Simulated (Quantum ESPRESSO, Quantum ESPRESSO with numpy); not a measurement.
## BaTe: Seebeck coefficient, 300 K against p-type doping, fitted and tested on a withheld row

System: BaTe, 1 Ba and 1 Te in the cell, space group Pm-3m. Cell as run: a = 4.124, b = 4.124, c = 4.124 Å, angles 90.0, 90.0, 90.0°, 2 atoms. From the study “Carriers in BaTe”.

Method: DFT LDA, scalar-relativistic, plane waves, GBRV ultrasoft pseudopotentials (Quantum ESPRESSO 7.5). Settings shared by all rows: cutoff 40 Ry. Semilocal functionals usually give gaps that are too small, and light masses that are too light along with them. Spin–orbit coupling is left out, which can shift and split bands of the heavier elements.

Mean of the diagonal.

The table, with one value held back:

```
p-type doping (cm⁻³)  Seebeck coefficient, 300 K (μV/K)
            1.000e17                              653.7
            1.000e18                              456.0
            3.000e18                                  ?
            1.000e19                              262.4
            3.000e19                              177.5
            1.000e20                              100.9
            3.000e20                               56.1
            1.000e21                               40.2
```

**Question.** Fit the rows given and predict the Seebeck coefficient, 300 K at p-type doping = 3.000e18 cm⁻³.

**Law.** For a non-degenerate semiconductor the Seebeck coefficient moves by (k/e) ln 10 = 198 μV/K for each decade of carriers, a straight line in log10 n. Only rows with |S| over 200 μV/K (a picked bound, near the onset of degeneracy) and past any maximum of |S| are used. In symbols, S = c0 + c1 log10 n, with Seebeck coefficient, 300 K in μV/K.

**Fit.** Least squares on 3 rows: the means are 18 for log10 n and 457.367 for the value; the sums about the means are Sxx = 2 and Sxy = -391.3. So c1 = Sxy/Sxx = -195.65 and c0 = 457.367 − c1 × 18 = 3979.07.

```
p-type doping (cm⁻³)  log10 n  computed     fit  computed − fit
            1.000e17       17     653.7  653.02            0.68
            1.000e18       18     456.0  457.37           -1.37
            1.000e19       19     262.4  261.72            0.68
```

The slope is -196 μV/K a decade, 99 % of the non-degenerate 198.

**Prediction.** At p-type doping = 3.000e18 cm⁻³, log10 n = 18.477, so the law predicts 364.04 μV/K. The computed value is 362.5 μV/K, 1.54 below the prediction (0.4 % of it). The row lies between fitted rows, so this is an interpolation.

Wall times in the study that this comes from, which may hold more runs than are used here (Quantum ESPRESSO's pw.x, LDA, BaTe, 2 atoms, cutoff 40 Ry), all on 4 MPI ranks of Arm Neoverse V2, shared host:

| run | k-mesh | dense mesh | runs | wall time |
| --- | --- | --- | --- | --- |
| SCF | 4×4×4 | – | 1 | 3.7 s |
| cell relaxation | 6×6×6 | – | 1 | 34 s |
| SCF | 6×6×6 | – | 1 | 5 s |
| states at fixed density | 16×16×16 | 16×16×16 | 1 | 14 s |
| bands at fixed density | – | – | 2 | 4.7 to 18 s each |

Each time is that of one step. Some steps read the files of earlier runs, which need not all be listed here.

[Launcher and loader lines and one remark on files are left out of these logs.]

[Logs are printed without paths, hosts, clocks, repeated set-up lines and the standing remarks that a program may print on its own settings, such as how far it seeks lower states.]

[Hosts, paths, dates, database ids (printed as entryN), source tags and the programs' standing remarks are cut or masked in the printed files.]
